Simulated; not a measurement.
**The substitutional impurity F_P in BP (F-43m) at charge +1**

How does the lattice of BP (F-43m) respond to F_P at charge +1, and which states lie at the filling edge? The model is a cell of 54 host atoms with 1 P taken out and 1 F put in.

Calculated with an electronic-structure code; plane-wave PAW DFT, r2SCAN; relaxation and single points of a defect supercell at fixed charge in a uniform background.

### Step 1. The starting structure

The cell holds 54 atoms: 27 B, 26 P and 1 F. Its edges and angles: a = 9.623 Å, b = 9.623 Å, c = 9.623 Å, α = 60.0°, β = 60.0°, γ = 60.0°. It derives from BP (space group F-43m). Nearest the centre at fractional (0.250, 0.583, 0.583): F10 at 0.00 Å, B35 at 1.96 Å, B29 at 1.96 Å, B17 at 1.96 Å, B33 at 1.96 Å, P28 at 3.21 Å, P14 at 3.21 Å, P6 at 3.21 Å. The cell carries charge +1.

Structure file:

```xyz
54
Lattice="0.0000 6.8046 6.8046 6.8046 0.0000 6.8046 6.8046 6.8046 0.0000" Properties=species:S:1:pos:R:3 pbc="T T T"
B     0.0000    0.0000    0.0000
P     3.4023    3.4023    3.4023
B     2.2682    2.2682    0.0000
P     5.6705    5.6705    3.4023
B     4.5364    4.5364    0.0000
P     7.9386    7.9386    3.4023
B     2.2682    0.0000    2.2682
P     5.6705    3.4023    5.6705
B     4.5364    2.2682    2.2682
F     7.9386    5.6705    5.6705
B     6.8046    4.5364    2.2682
P    10.2068    7.9386    5.6705
B     4.5364    0.0000    4.5364
P     7.9386    3.4023    7.9386
B     6.8046    2.2682    4.5364
P    10.2068    5.6705    7.9386
B     9.0727    4.5364    4.5364
P    12.4750    7.9386    7.9386
B     0.0000    2.2682    2.2682
P     3.4023    5.6705    5.6705
B     2.2682    4.5364    2.2682
P     5.6705    7.9386    5.6705
B     4.5364    6.8046    2.2682
P     7.9386   10.2068    5.6705
B     2.2682    2.2682    4.5364
P     5.6705    5.6705    7.9386
B     4.5364    4.5364    4.5364
P     7.9386    7.9386    7.9386
B     6.8046    6.8046    4.5364
P    10.2068   10.2068    7.9386
B     4.5364    2.2682    6.8046
P     7.9386    5.6705   10.2068
B     6.8046    4.5364    6.8046
P    10.2068    7.9386   10.2068
B     9.0727    6.8046    6.8046
P    12.4750   10.2068   10.2068
B     0.0000    4.5364    4.5364
P     3.4023    7.9386    7.9386
B     2.2682    6.8046    4.5364
P     5.6705   10.2068    7.9386
B     4.5364    9.0727    4.5364
P     7.9386   12.4750    7.9386
B     2.2682    4.5364    6.8046
P     5.6705    7.9386   10.2068
B     4.5364    6.8046    6.8046
P     7.9386   10.2068   10.2068
B     6.8046    9.0727    6.8046
P    10.2068   12.4750   10.2068
B     4.5364    4.5364    9.0727
P     7.9386    7.9386   12.4750
B     6.8046    6.8046    9.0727
P    10.2068   10.2068   12.4750
B     9.0727    9.0727    9.0727
P    12.4750   12.4750   12.4750
```

Known beforehand: the electronic dielectric constant, 9.31, and the static one, 9.42, computed on the host (DFPT, PBEsol, on the r2SCAN cell), and a cell off the functional's own equilibrium shifts the ionic part.

The cell's shortest repeat is 9.6 Å.

Spin is on, and the cell's moment is fixed at 1 μB.

### Step 2. Geometry, r2SCAN

Random displacements of about 0.05 Å break the site symmetry at the start, so that the relaxation can reach a distorted minimum if there is one. Forces are taken on a 2×2×2 shifted mesh. The cell holds 1 electron fewer than the neutral one, with a uniform background that keeps it neutral on the whole. The electron count is odd, so at least one spin is unpaired; this run locks the moment at 1 μB.

Input file qp1_M1.relax/input.yaml:

```yaml
crystal:
  lattice:
    - [0.0, 2.26818541, 2.26818541]
    - [2.26818541, 0.0, 2.26818541]
    - [2.26818541, 2.26818541, 0.0]
  atoms:
    - { symbol: B, position: [0.0, 0.0, 0.0] }
    - { symbol: P, position: [0.75, 0.75, 0.75] }
  supercell: [3, 3, 3]
  defects: [{ substitution: { at: 9, symbol: F } }]
total_charge: 1
basis:
  ecutwfc: 500
  xc_grid: 2
hamiltonian:
  xc: r2scan
  pseudopotentials: { kind: paw, paw: { folder: soft_1 } }
kpoints:
  mp_grid: { grid: [2, 2, 2], shift: [0.5, 0.5, 0.5] }
magnetization:
  spin_polarized: true
  initial_magnetization: 1
  spin_locking: { lock_magnetization: hard }
scf:
  occupations: { method: fixed }
  max_iter: 80
output:
  forces: true
  charged_corrections: { epsilon: 9.31, static_epsilon: 9.42 }
relax:
  f_tol: 0.02
  max_steps: 80
  random_displacement: { amplitude: 0.05, seed: 6254 }
checkpoint:
  write: "../qp1_M1.relax.run"
  compress: false
  write_wavefunctions: true
  write_every: 100000
```

Launch:

```console
> dft run input.yaml --threads 4 --pin off --max-ram 7536MiB --backend cpu --events-out ev --progress --plain --runs-dir out
```

Numbers of over 12 decimals in the logs are rounded to 6 here.

Output:

```text
[... repeated set-up lines and file paths are left out, and long positions are rounded to six places ...]
Warning: This run holds its total moment fixed (magnetization.spin_locking.lock_magnetization: hard) and mixes its density by anderson or broyden (scf.mixing.algorithm, typed or taken by auto). [...]
Engine: dft, aarch64-unknown-linux-gnu
Pseudopotentials: kind: paw
Pseudopotential: B, paw, valence charge 3, recommended cutoff 500 eV (meta_gga), soft_1/B.paw
Pseudopotential: P, paw, valence charge 5, recommended cutoff 500 eV (meta_gga), soft_1/P.paw
Pseudopotential: F, paw, valence charge 7, recommended cutoff 500 eV (meta_gga), soft_1/F.paw
Functional definition: r2SCAN
  parameter k0 = 0.174
  parameter k1 = 0.065
  parameter a1 = 4.9479
  exchange = r2scan_x(k0 = k0, k1 = k1, a1 = a1)
  correlation = r2scan_c
Crystal: 54 atoms, lattice volume = 630.129 Å³
Basis set: ecut = 500 eV, 16049 PW (Γ), exchange–correlation on 144×144×144 points (8 copies of the dense FFT grid, shifted against one another)
Bands: 163, of which v1, the nominal top of the filled ones, is band 109 counted from 1 (108 counted from 0)
Symmetry: 1 space group operations
k-points: 4 of 8 (time reversal used)
Non-local potential: B, projectors of the file, l = 0: 2, l = 1: 2, l = 2: 1
Non-local potential: P, projectors of the file, l = 0: 2, l = 1: 2, l = 2: 1
Non-local potential: F, projectors of the file, l = 0: 2, l = 1: 2, l = 2: 1
PAW form: soft (Blöchl's): semilocal exchange-correlation on the pseudo side does not see the compensation charge
PAW frozen core: B, regenerated for the run's functional (the file was generated under x = pbe(κ = 0.804, μ = 0.219515), c = pbe(β = 0.066725))
PAW frozen core: P, regenerated for the run's functional (the file was generated under x = pbe(κ = 0.804, μ = 0.219515), c = pbe(β = 0.066725))
PAW frozen core: F, regenerated for the run's functional (the file was generated under x = pbe(κ = 0.804, μ = 0.219515), c = pbe(β = 0.066725))
PAW one-centre angular grid: B, 302 points (default); XC on 223 of its mesh's 2233 points in the sphere
PAW one-centre angular grid: P, 302 points (default); XC on 160 Gauss nodes
PAW one-centre angular grid: F, 302 points (default); XC on 160 Gauss nodes
Initial density: superposition of atomic densities (chi_scale 0.1, normalization cell, long waves 7 % of neutral atoms scaled as one to the charged cell's electrons (reshape's long-wave potential 1.07 eV rms, cloud 1.41 Å wide))
Starting moments: Σ|m| = 1 μB on 54 of 54 sites
Initial wavefunctions: pseudopotential atomic-orbital guess
Functional: x = r2scan, c = r2scan; τ floored in thin density (d = 2e-4 eV/Å³)
SCF iter   1: F=—  HF=-24845.328861 eV  |F-HF|=—  |Δ(HF+E_count)|=         —  Δρ=9.27e-2 (↑8.93e-2 ↓9.27e-2)  dr2=3.54e2  dr2_τ=2.78e0  dr2_m=3.74e-2  M=1.000 μB ∫|m|=1.000 μB  β_m=1.20  ethr=3.10e-3  ⟨swp⟩=6.0  Hψ=5028  notcnv=0  defer=410
preconditioner: auto → Resta (q_TF=auto, 2.284 Å⁻¹)  ε∞=4.5  [insulator: Δε(μ)=0.018 eV  Ē_g=11.644 eV  n_scr=136 (ndim 8)  ℏωp=21.8 eV  f_vac=0.000  ε∞_Penn≈4.5]
spin=Collinear: Resta preconditioning applied to the charge; magnetization (m = ρ↑ − ρ↓) channel mixes plain (no charge-response kernel on spin).
SCF iter   2: F=—  HF=-24809.727897 eV  |F-HF|=—  |Δ(HF+E_count)|=    3.56e1  Δρ=4.01e-2 (↑3.84e-2 ↓4.01e-2)  dr2=3.30e1  dr2_τ=9.19e-1  dr2_m=2.99e-2  M=1.000 μB ∫|m|=1.039 μB  β_m=1.20  ethr=3.10e-3  ⟨swp⟩=6.1  Hψ=5416  notcnv=0  defer=412  κ⁻¹=1.0e0(r=1)
SCF iter   3: F=—  HF=-24805.387589 eV  |F-HF|=—  |Δ(HF+E_count)|=    4.34e0  Δρ=2.40e-2 (↑2.40e-2 ↓2.40e-2)  dr2=1.43e1  dr2_τ=6.00e-2  dr2_m=5.21e-4  M=1.000 μB ∫|m|=1.083 μB  β_m=1.20  ethr=3.10e-3  ⟨swp⟩=2.6  Hψ=2284  notcnv=0  defer=414  κ⁻¹=1.5e-2(r=2)
SCF iter   4: F=—  HF=-24803.542291 eV  |F-HF|=—  |Δ(HF+E_count)|=    1.85e0  Δρ=9.90e-3 (↑9.90e-3 ↓9.52e-3)  dr2=2.48e0  dr2_τ=1.67e-2  dr2_m=9.14e-4  M=1.000 μB ∫|m|=1.162 μB  β_m=1.20  ethr=3.10e-3  ⟨swp⟩=3.6  Hψ=2330  notcnv=0  defer=416  κ⁻¹=2.0e-3(r=3)
SCF iter   5: F=—  HF=-24803.283145 eV  |F-HF|=—  |Δ(HF+E_count)|=   2.59e-1  Δρ=4.63e-3 (↑4.44e-3 ↓4.63e-3)  dr2=5.73e-1  dr2_τ=2.68e-3  dr2_m=9.65e-4  M=1.000 μB ∫|m|=1.164 μB  β_m=1.20  ethr=1.14e-3  ⟨swp⟩=3.9  Hψ=1593  notcnv=0  defer=420  κ⁻¹=5.3e-4(r=4)
SCF iter   6: F=—  HF=-24803.258694 eV  |F-HF|=—  |Δ(HF+E_count)|=   2.45e-2  Δρ=2.38e-3 (↑1.98e-3 ↓2.38e-3)  dr2=9.91e-2  dr2_τ=1.38e-3  dr2_m=6.42e-4  M=1.000 μB ∫|m|=1.149 μB  β_m=1.20  ethr=2.64e-4  ⟨swp⟩=4.4  Hψ=2259  notcnv=0  defer=420  κ⁻¹=6.8e-5(r=5)
SCF iter   7: F=—  HF=-24803.254502 eV  |F-HF|=—  |Δ(HF+E_count)|=   4.19e-3  Δρ=7.99e-4 (↑7.99e-4 ↓7.06e-4)  dr2=9.10e-3  dr2_τ=1.45e-4  dr2_m=1.81e-4  M=1.000 μB ∫|m|=1.153 μB  β_m=1.20  ethr=4.57e-5  ⟨swp⟩=4.2  Hψ=1889  notcnv=0  defer=420  κ⁻¹=2.2e-5(r=6)
SCF iter   8: F=—  HF=-24803.257187 eV  |F-HF|=—  |Δ(HF+E_count)|=   2.69e-3  Δρ=4.99e-4 (↑4.99e-4 ↓4.85e-4)  dr2=3.77e-3  dr2_τ=8.34e-5  dr2_m=4.31e-6  M=1.000 μB ∫|m|=1.156 μB  β_m=1.20  ethr=4.19e-6  ⟨swp⟩=3.1  Hψ=2205  notcnv=0  defer=420  κ⁻¹=2.0e-6(r=7)
SCF iter   9: F=—  HF=-24803.258520 eV  |F-HF|=—  |Δ(HF+E_count)|=   1.33e-3  Δρ=1.30e-4 (↑1.21e-4 ↓1.30e-4)  dr2=2.52e-4  dr2_τ=4.42e-6  dr2_m=3.96e-6  M=1.000 μB ∫|m|=1.156 μB  β_m=1.20  ethr=1.74e-6  ⟨swp⟩=3.0  Hψ=1809  notcnv=0  defer=420  κ⁻¹=2.1e-7(r=8)
SCF iter  10: F=—  HF=-24803.258584 eV  |F-HF|=—  |Δ(HF+E_count)|=   6.39e-5  Δρ=6.36e-5 (↑6.36e-5 ↓6.26e-5)  dr2=8.03e-5  dr2_τ=6.19e-7  dr2_m=4.36e-7  M=1.000 μB ∫|m|=1.154 μB  β_m=1.20  ethr=1.16e-7  ⟨swp⟩=2.0  Hψ=1782  notcnv=0  defer=420  κ⁻¹=2.3e-6(r=8)
SCF iter  11: F=—  HF=-24803.258599 eV  |F-HF|=—  |Δ(HF+E_count)|=   1.52e-5  Δρ=1.62e-5 (↑1.44e-5 ↓1.62e-5)  dr2=4.51e-6  dr2_τ=8.59e-8  dr2_m=2.65e-7  M=1.000 μB ∫|m|=1.154 μB  β_m=1.20  ethr=4.61e-9  ⟨swp⟩=3.6  Hψ=4287  notcnv=0  κ⁻¹=4.0e-7(r=8)
SCF iter  12: F=—  HF=-24803.258601 eV  |F-HF|=—  |Δ(HF+E_count)|=   1.49e-6  Δρ=7.91e-6 (↑7.87e-6 ↓7.91e-6)  dr2=1.23e-6  dr2_τ=4.28e-8  dr2_m=3.39e-8  M=1.000 μB ∫|m|=1.154 μB  β_m=1.20  ethr=2.08e-9  ⟨swp⟩=4.1  Hψ=3081  notcnv=0  κ⁻¹=8.0e-7(r=8)
SCF iter  13: F=-24803.258601 eV  HF=-24803.258601 eV  |F-HF|=4.84e-8  |Δ(HF+E_count)|=   3.12e-7  Δρ=4.82e-6 (↑4.82e-6 ↓4.59e-6)  dr2=4.37e-7  dr2_τ=1.46e-8  dr2_m=2.83e-9  M=1.000 μB ∫|m|=1.154 μB  ethr=5.67e-10  ⟨swp⟩=4.0  Hψ=2863  notcnv=0
SCF 1 converged in 13 iterations: F = -24803.258601 eV  dr2 = 4.37e-7
  greatest PAW one-centre occupation: 0.955 electrons in one spin orbital (limit 2), on the F atom at site 9 (counted from 0), in its partial waves of l = 0
[...]
relax step   6: F+E_penalty+E_count = -24806.12904023 eV  Δ(F+E_penalty+E_count) = -1.748e-1 eV  max|allowed force component| = 2.143e-1 eV/Å  Δτ_max = 0.0959 Å  (15 SCF iters, accepted)
relax step   7: F+E_penalty+E_count = -24806.13515359 eV  Δ(F+E_penalty+E_count) = -6.113e-3 eV  max|allowed force component| = 1.549e-2 eV/Å  Δτ_max = 0.0183 Å  (8 SCF iters, dr2 threshold 2.87e-6 eV, accepted)
iter 1 solved again at ethr=1.26e-10 eV; its pass at ethr=3.10e-3 eV (dr2=2.73e-7 eV) is discarded
SCF iter   1: F=—  HF=-24806.135153 eV  |F-HF|=—  |Δ(HF+E_count)|=         —  Δρ=3.77e-6 (↑3.49e-6 ↓3.77e-6)  dr2=2.73e-7  dr2_τ=2.29e-9  dr2_m=2.29e-9  M=1.000 μB ∫|m|=1.217 μB  β_m=1.20  ethr=1.26e-10  ⟨swp⟩=1.0  Hψ=3072  notcnv=0  defer=418
SCF iter   2: F=—  HF=-24806.135154 eV  |F-HF|=—  |Δ(HF+E_count)|=   5.73e-8  Δρ=2.76e-6 (↑2.69e-6 ↓2.76e-6)  dr2=1.55e-7  dr2_τ=1.18e-9  dr2_m=2.05e-10  M=1.000 μB ∫|m|=1.217 μB  β_m=1.20  ethr=1.26e-10  ⟨swp⟩=1.5  Hψ=922  notcnv=0  defer=418  κ⁻¹=1.0e0(r=1)
SCF iter   3: F=—  HF=-24806.135154 eV  |F-HF|=—  |Δ(HF+E_count)|=   7.89e-8  Δρ=9.50e-7 (↑9.50e-7 ↓8.59e-7)  dr2=1.94e-8  dr2_τ=2.25e-10  dr2_m=5.25e-10  M=1.000 μB ∫|m|=1.217 μB  β_m=1.20  ethr=4.61e-11  ⟨swp⟩=4.4  Hψ=3395  notcnv=0  κ⁻¹=3.7e-2(r=2)
SCF iter   4: F=-24806.135154 eV  HF=-24806.135154 eV  |F-HF|=9.46e-10  |Δ(HF+E_count)|=   8.27e-9  Δρ=4.89e-7 (↑4.89e-7 ↓4.37e-7)  dr2=7.53e-9  dr2_τ=3.98e-11  dr2_m=1.12e-10  M=1.000 μB ∫|m|=1.217 μB  ethr=8.93e-12  ⟨swp⟩=3.1  Hψ=2355  notcnv=0
SCF 8 converged in 4 iterations: F = -24806.135154 eV  dr2 = 7.53e-9
relax step   8: F+E_penalty+E_count = -24806.13515364 eV  Δ(F+E_penalty+E_count) = -5.378e-8 eV  max|allowed force component| = 1.559e-2 eV/Å  Δτ_max = 0.0000 Å  (4 SCF iters, accepted)
NSCF: frozen V_eff on 4 k-points
the band table was solved once a step of the walk had ended and its energy, with any forces and stress, was formed, with the checks that follow a solve (7809 applications of the Hamiltonian). They found nothing against the state; [...]
iter 1 solved again at ethr=3.48e-12 eV; its pass at ethr=3.10e-3 eV (dr2=7.55e-9 eV) is discarded
SCF iter   1: F=—  HF=-24806.135154 eV  |F-HF|=—  |Δ(HF+E_count)|=         —  Δρ=4.90e-7 (↑4.90e-7 ↓4.38e-7)  dr2=7.51e-9  dr2_τ=3.99e-11  dr2_m=1.12e-10  M=1.000 μB ∫|m|=1.217 μB  β_m=1.20  ethr=3.48e-12  ⟨swp⟩=1.0  Hψ=3640  notcnv=0
SCF iter   2: F=-24806.135154 eV  HF=-24806.135154 eV  |F-HF|=3.27e-11  |Δ(HF+E_count)|=  7.06e-10  Δρ=3.46e-7 (↑3.46e-7 ↓3.32e-7)  dr2=4.00e-9  dr2_τ=1.89e-11  dr2_m=1.92e-11  M=1.000 μB ∫|m|=1.217 μB  ethr=3.46e-12  ⟨swp⟩=2.5  Hψ=2210  notcnv=0
SCF 9 converged in 2 iterations: F = -24806.135154 eV  dr2 = 4.00e-9
NSCF: frozen V_eff on 4 k-points
the band table was solved once a step of the walk had ended and its energy, with any forces and stress, was formed, with the checks that follow a solve (4896 applications of the Hamiltonian). They found nothing against the state; [...]
SCF converged after 2 iterations
Stability not checked: this state was not tested for a lower state beside it, because the mixer in use, unlike msr1, does not test its closes by its own steps (another_mixer; see scf.mixing.algorithm and scf.lower_state_search)
Magnetization: 1.0000 μB (109.0000 up, 108.0000 down)
Absolute magnetization: 1.2213 μB (∫|ρ↑−ρ↓|, with the PAW one-centre terms)
Spin contamination: 0.0181 ħ² per cell (⟨S²⟩ above its minimum at these occupations)
Per-site moments (μB) at R_I (Å): [(0.00202636, 0.808883), (-8.918287717363473e-5, 0.810089), (0.00171971, 0.808195), [... 51 left out ...]
Free energy (F): -24806.135154 eV
Harris-Foulkes:  -24806.135154 eV  (|F-HF|=3.27e-11)
Internal energy: -24806.135154 eV  (E = F + TS)
E sigma→0 (E₀):  -24806.135154 eV
Fermi energy:    9.260186 (↑ 9.260186, ↓ 8.604707) eV
--- Per-component energies (eV) ---
  E_band       = 423.126814
  E_kinetic    = 3366.649993
  E_local      = -2358.147644  (includes V_loc(G=0)·N_el)
  E_nonlocal   = 1105.815583
  E_hartree    = 742.693413
  E_xc         = -2735.331687
  E_vxc        = -2970.292346  (∫ρ·V_xc dr)
  E_paw        = -17072.751596  (= ΣΔE_a)
  E_vpaw       = -344.175908  (= ΣTr[D̂ρ^β])
  E_aug_tail   = 0.000296  (compensation charges beyond the density's cutoff)
  E_vtau       = 137.890230  (kinetic-family band-sum trace: ∫τ·v_τ [+ j·A + Jᵃ·Aᵃ] dr)
  E_ewald      = -7852.172282
  E_core_change = -2.891230  (= ΣΔE_core)
  E_smearing   = -0.000000  (= −TS)
  E_closure    = -0.000000  (closes the sum)
  E_deformation_potential = 16.003482  (in the stress; not in F)
  Σ components = -24806.135154   (vs F -24806.135154, Δ=0.00e0)
--- Forces (eV/Å), atoms counted from 1 ---
  atom   1  B      0.00032932    -0.00031657     0.00107923
  atom   2  P      0.00065712    -0.00143096    -0.00321329
  [... 5 atoms left out ...]
  atom   8  P      0.00770693     0.00609590     0.00764001
  [... 1 atom left out ...]
  atom  10  F      0.00093679    -0.00040754    -0.00173646
  [... 3 atoms left out ...]
  atom  14  P     -0.01229567     0.00053312     0.00096355
  [... 1 atom left out ...]
  atom  16  P     -0.00354906     0.01321576    -0.00173893
  atom  17  B     -0.00124968    -0.00529891    -0.00336793
  [... 4 atoms left out ...]
  atom  22  P      0.00273368    -0.00160254    -0.01240965
  [... 3 atoms left out ...]
  atom  26  P      0.00041320    -0.01326133    -0.00127327
  [... 2 atoms left out ...]
  atom  29  B     -0.00062039    -0.00199534     0.00125957
  [... 3 atoms left out ...]
  atom  33  B     -0.00179874    -0.00081680    -0.00106455
  [... 1 atom left out ...]
  atom  35  B      0.00092296     0.00088188    -0.00130208
  [... 19 atoms left out ...]
  max |Σ_I F_I| component: 3.87e-3 eV/Å
--- Charged-cell corrections in eV (Makov–Payne, q = +1.000 e, ε = 9.420) ---
  F (periodic)     = -24806.135154  (uncorrected; the corrections below are reported, never added to it)
  E_corr1          = +0.257494  (monopole, q²α_M/2εL)
  F Makov-Payne    = -24805.877659  (F + E_corr1; no measured alignment; for a localised charge, not one spread in a band: unchecked)
  no potential alignment in this run, which stands beside a crystal: run the host's input off dft write-host-input, and read the two finished runs by dft place-levels (neither reads a slab, a wire or a sheet, whose cell leaves a vacuum)
--- Band table (eV; the first three rows and the last of 8) ---
  k-point 0 ↑: bands = ["-17.9669", "-7.0849", "-6.0878", "-5.5037", [... 155 left out ...] "15.3577", "15.6588", "15.7092", "16.1714"]
  k-point 1 ↑: bands = ["-17.9668", "-6.7590", "-6.4128", "-6.0624", [... 155 left out ...] "15.3850", "15.4866", "15.5437", "15.6468"]
  [... further k-points left out ...]
--- Relaxed structure (8 steps of the walk, 7 accepted, 0 SCFs on fresh bases) ---
  F+E_penalty+E_count = -24806.13515364 eV   max|allowed force component| = 1.559e-2 eV/Å
  atoms:
    - { symbol: B, position: [-7.802296321640416e-5, -6.479995616050096e-5, 0.000504] }
    - { symbol: P, position: [0.250525, 0.249742, 0.250306] }
    [... 5 atoms left out ...]
    - { symbol: P, position: [0.248831, 0.581623, 0.251518] }
    [... 1 atom left out ...]
    - { symbol: F, position: [0.182858, 0.604188, 0.604608] }
    [... 3 atoms left out ...]
    - { symbol: P, position: [0.248912, 0.918523, 0.251348] }
    [... 1 atom left out ...]
    - { symbol: P, position: [0.249093, 0.917952, 0.582409] }
    - { symbol: B, position: [-0.000718, 0.666443, 0.666974] }
    [... 4 atoms left out ...]
    - { symbol: P, position: [0.586107, 0.250628, 0.582128] }
    [... 3 atoms left out ...]
    - { symbol: P, position: [0.586111, 0.581601, 0.251153] }
    [... 2 atoms left out ...]
    - { symbol: B, position: [0.347035, 0.293664, 0.680105] }
    [... 3 atoms left out ...]
    - { symbol: B, position: [0.347018, 0.679535, 0.294253] }
    [... 1 atom left out ...]
    - { symbol: B, position: [0.346790, 0.678971, 0.679523] }
    [... 19 atoms left out ...]
```

Elapsed: 9.9 min, on 4 threads of Arm Neoverse V1, shared host; peak memory 3.6 GiB; 39 min of CPU time.

Relaxation path:

```
step  energy less that of the first step (eV)  largest force component (eV/Å)
   1                                   0.0000                          2.1410
   2                                  -1.7356                          1.0425
   3                                  -2.3519                          0.6665
   4                                  -2.6957                          1.0378
   5                                  -2.6136                          2.4455
   6                                  -2.8704                          0.2143
   7                                  -2.8766                          0.0155
   8                                  -2.8766                          0.0156
```

Relaxation step 5 was tried and not accepted.

The atoms that moved most (Å, from the sites as typed, ahead of the random displacement, the mean shift of all atoms taken out):

```
atom      dx      dy      dz  length
 F10   0.285  -0.315  -0.314   0.528
 B29  -0.180   0.182  -0.176   0.311
 B33  -0.180  -0.176   0.182   0.310
 B35   0.169   0.176   0.176   0.301
 P22  -0.006   0.008   0.024   0.026
 P26  -0.006   0.024   0.008   0.026
 P28  -0.019   0.007   0.007   0.021
 P14   0.020  -0.001   0.006   0.021
```

The largest force component ends at 0.0156 eV/Å, within the tolerance of 0.02 eV/Å. The energy fell by 2.88 eV, counted from the randomly displaced start.

Neighbours of F10 at the end:

```
atom  distance (Å)
 B17         1.443
 B33         2.491
 B29         2.492
 B35         2.513
 P46         2.786
 P52         2.805
 P48         2.805
  P8         3.231
  P4         3.231
 P14         3.254
  P6         3.256
 P16         3.273
 P12         3.274
```

Among the atoms that came to bonding distance: B17–F10 1.44 Å (from 1.96).

(Continued in part 2 of 2.)

[Logs are printed without paths, hosts, clocks, repeated set-up lines and the standing remarks that a program may print on its own settings, such as how far it seeks lower states.]

[Hosts, paths, dates, database ids (printed as entryN), source tags and the programs' standing remarks are cut or masked in the printed files.]

[A defect's name tells the site on which it was built; relaxed atoms can leave that site.]

[For some hosts the program warned that the k-mesh of the response run may be too coarse for force constants and the static dielectric constant; such warnings are not shown here.]
